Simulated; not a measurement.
# Meshes and cutoff for the phonons of Sb (Pm-3m, 1 atom in the cell), part 2 of 2

Aim: how dense must the meshes and how high the cutoff be for the phonons of Sb (Pm-3m, 1 atom in the cell)?

DFT PBEsol, scalar-relativistic, plane waves, PAW.

So far, highest frequency on the path or at a solved wavevector (cm⁻¹): step 3 (phonons on a q mesh) 131; step 4 (q mesh 2×2×2) 119; step 10 (k-mesh 12×12×12, q mesh 2×2×2) 103; step 11 (q mesh 2×2×2) 119. The relaxed cell has a = 3.059 Å (conventional setting).

This is not the structure that Sb takes at ambient pressure and room temperature (space group No. 166); it is a model or a phase of other conditions.

## Step 13: The series together (continued)

The runs together. The phonon density of states by wavenumber; read off at these points; values in 1/cm⁻¹/cell:

| wavenumber (cm⁻¹) | 12×12×12 | 16×16×16 | 24×24×24 |
| --- | --- | --- | --- |
| -130.0 | 0.00112 | - | - |
| -120.0 | 0.00267 | - | - |
| -110.0 | 0.00375 | - | - |
| -100.0 | 0.00451 | 5.7e-4 | - |
| -90.0 | 0.00527 | 0.00261 | 6.1e-4 |
| -80.0 | 0.00581 | 0.00367 | 0.00283 |
| -70.0 | 0.00638 | 0.00424 | 0.00396 |
| -60.0 | 0.00646 | 0.00485 | 0.00451 |
| -50.0 | 0.00634 | 0.00466 | 0.00502 |
| -40.0 | 0.00586 | 0.00428 | 0.00450 |
| -30.0 | 0.0051 | 0.00374 | 0.00369 |
| -20.0 | 0.00436 | 0.00320 | 0.00323 |
| -10.0 | 0.00426 | 0.00307 | 0.00306 |
| 0.0 | 0.00452 | 0.00326 | 0.00328 |
| 10.0 | 0.00560 | 0.00419 | 0.00457 |
| 20.0 | 0.0115 | 0.00907 | 0.0107 |
| 30.0 | 0.0296 | 0.0216 | 0.0294 |
| 37.0 | 0.0829 | 0.0564 | 0.0818 |
| 40.0 | 0.0531 | 0.0782 | 0.0766 |
| 50.0 | 0.0264 | 0.0291 | 0.0325 |
| 60.0 | 0.0250 | 0.0258 | 0.0303 |
| 70.0 | 0.0243 | 0.0247 | 0.0302 |
| 80.0 | 0.0245 | 0.0247 | 0.0329 |
| 90.0 | 0.0179 | 0.0251 | 0.0251 |
| 100.0 | 0.00842 | 0.0181 | - |

## Step 14: Another cutoff, cutoff 170 eV, q mesh 2×2×2

The cutoff is set to 170 eV on a small fixed q mesh.

input.yaml

```yaml
crystal:
  lattice:
    - [3.0587968375, 0.0, 0.0]
    - [0.0, 3.0587968375, 0.0]
    - [0.0, 0.0, 3.0587968375]
  atoms:
    - { symbol: Sb, position: [0.0, 0.0, 0.0] }
kpoints:
  mp_grid: { grid: [16, 16, 16] }
hamiltonian:
  xc: pbesol
scf:
  occupations: { method: methfessel_paxton, width: 0.15 }
output:
  eigenvalues: true
phonons:
  method: dfpt
  qmesh: [2, 2, 2]
  temperatures: { t_max: 1000, t_step: 50 }
  qpath:
    path:
      - [[0.0, 0.0, 0.0], [0.0, 0.5, 0.0], [0.5, 0.5, 0.0], [0.0, 0.0, 0.0], [0.5, 0.5, 0.5], [0.0, 0.5, 0.0]]
      - [[0.5, 0.5, 0.5], [0.5, 0.5, 0.0]]
    npoints: 10
basis:
  ecutwfc: 170
```

Command:

```console
> dft run input.yaml --threads 4 --pin off --max-ram 7168MiB --backend cpu --events-out ev --progress --plain --runs-dir out
```

The job ended after 14 s (4 threads of Arm Neoverse V2, shared host; peak memory 0.69 GiB; 51 s of CPU time).

The run finished; it serves as a test, and its numbers are not taken as the result.

## Step 15: Another cutoff, cutoff 230 eV, q mesh 2×2×2

The cutoff is set to 230 eV on a small fixed q mesh.

input.yaml: that of step 14 with these lines changed.

```diff
@@ -25,2 +25,2 @@
 basis:
-  ecutwfc: 170
+  ecutwfc: 230
```

Wall time 11 s (4 threads); peak memory 0.58 GiB; 40 s of CPU time.

The run finished; it serves as a test, and its numbers are not taken as the result.

## Step 16: Another cutoff, cutoff 290 eV, q mesh 2×2×2

The cutoff is set to 290 eV on a small fixed q mesh.

input.yaml: that of step 15 with these lines changed.

```diff
@@ -25,2 +25,2 @@
 basis:
-  ecutwfc: 230
+  ecutwfc: 290
```

Elapsed: 15 s, on 4 threads; peak memory 0.66 GiB; 56 s of CPU time.

The run finished; it serves as a test, and its numbers are not taken as the result.

## Step 17: Another cutoff, cutoff 360 eV, q mesh 2×2×2

The cutoff is set to 360 eV on a small fixed q mesh.

input.yaml: that of step 16 with these lines changed.

```diff
@@ -25,2 +25,2 @@
 basis:
-  ecutwfc: 290
+  ecutwfc: 360
```

Elapsed: 18 s, on 4 threads; peak memory 0.75 GiB.

## Step 18: Another cutoff, cutoff 550 eV, q mesh 2×2×2

The cutoff is set to 550 eV on a small fixed q mesh.

input.yaml: that of step 17 with these lines changed.

```diff
@@ -25,2 +25,2 @@
 basis:
-  ecutwfc: 360
+  ecutwfc: 550
```

Wall time 28 s (4 threads); peak memory 1.1 GiB.

Frequencies (cm⁻¹) solved at each irreducible wavevector; negative means imaginary. Frequencies by wavevector, by row:

| q in reciprocal lattice units | star | mode 1 | mode 2 | mode 3 |
| --- | --- | --- | --- | --- |
| 0 0 0 | 1 | 0 | 0 | 0 |
| 0 0 -0.5 | 3 | 34.5 | 34.5 | 118.8 |
| 0 -0.5 -0.5 | 3 | 48.7 | 96 | 96 |
| -0.5 -0.5 -0.5 | 1 | -101.7 | -101.7 | -101.7 |

Against step 4 (now cutoff 550 eV), the highest frequency on the path or at a solved wavevector stays at 119 cm⁻¹.

## Step 19: Outcome

```
mean frequency, q mesh 3×3×3                                           : 97.5 cm⁻¹
lowest mode on the q mesh (acoustic modes at Γ apart), k-mesh 6×6×6    : -163 cm⁻¹
lowest mode on the q mesh (acoustic modes at Γ apart), k-mesh 8×8×8    : -184 cm⁻¹
lowest mode on the q mesh (acoustic modes at Γ apart), k-mesh 12×12×12 : -133 cm⁻¹
lowest mode on the q mesh (acoustic modes at Γ apart), k-mesh 16×16×16 : -102 cm⁻¹
lowest mode on the q mesh (acoustic modes at Γ apart), k-mesh 24×24×24 : -91.6 cm⁻¹
lowest mode on the q mesh (acoustic modes at Γ apart), cutoff 170 eV   : 149 cm⁻¹
lowest mode on the q mesh (acoustic modes at Γ apart), cutoff 230 eV   : -77.3 cm⁻¹
lowest mode on the q mesh (acoustic modes at Γ apart), cutoff 290 eV   : -97.7 cm⁻¹
lowest mode on the q mesh (acoustic modes at Γ apart), cutoff 360 eV   : -102 cm⁻¹
lowest mode on the q mesh (acoustic modes at Γ apart), cutoff 550 eV   : -102 cm⁻¹
```

The base run has imaginary modes (down to 102i cm⁻¹), and the series also tests whether they stay. Over the whole q mesh series, coarse runs included, the lowest frequency on the path runs from -101.7 to 0.0 cm⁻¹; the two finest runs still differ by up to 3.9 cm⁻¹, so convergence is not shown. The k mesh changes along this series too, so part of the change is its. Over the whole k mesh series, coarse runs included, the lowest mode on the q mesh (acoustic modes at Γ apart) runs from -184.5 to -91.6 cm⁻¹; the two finest runs still differ by up to 30.1 cm⁻¹ in a solved mode, so convergence is not shown. Over the whole cutoff series, coarse runs included, the lowest mode on the q mesh (acoustic modes at Γ apart) runs from -101.7 to 149.3 cm⁻¹; from 360 eV on all solved modes stay within 0.1 cm⁻¹ of the finest run (550 eV), against a tolerance of 1.2. All runs share the cell relaxed at the base settings, which is not exactly at rest under another k mesh or cutoff. With no gap, or one that is small against the smearing, the frequencies hang on the k mesh and the smearing, most of all near Kohn anomalies. Spin-orbit coupling is left out, which can matter for the heavy elements here. A phonon run warned that its eigensolver left some bands unconverged in a pass. These are harmonic frequencies at zero temperature: anharmonic shifts, linewidths and thermal expansion are left out.

[Logs are printed without paths, hosts, clocks, repeated set-up lines and the standing remarks that a program may print on its own settings, such as how far it seeks lower states.]

[Hosts, paths, dates, database ids (printed as entryN), source tags and the programs' standing remarks are cut or masked in the printed files.]
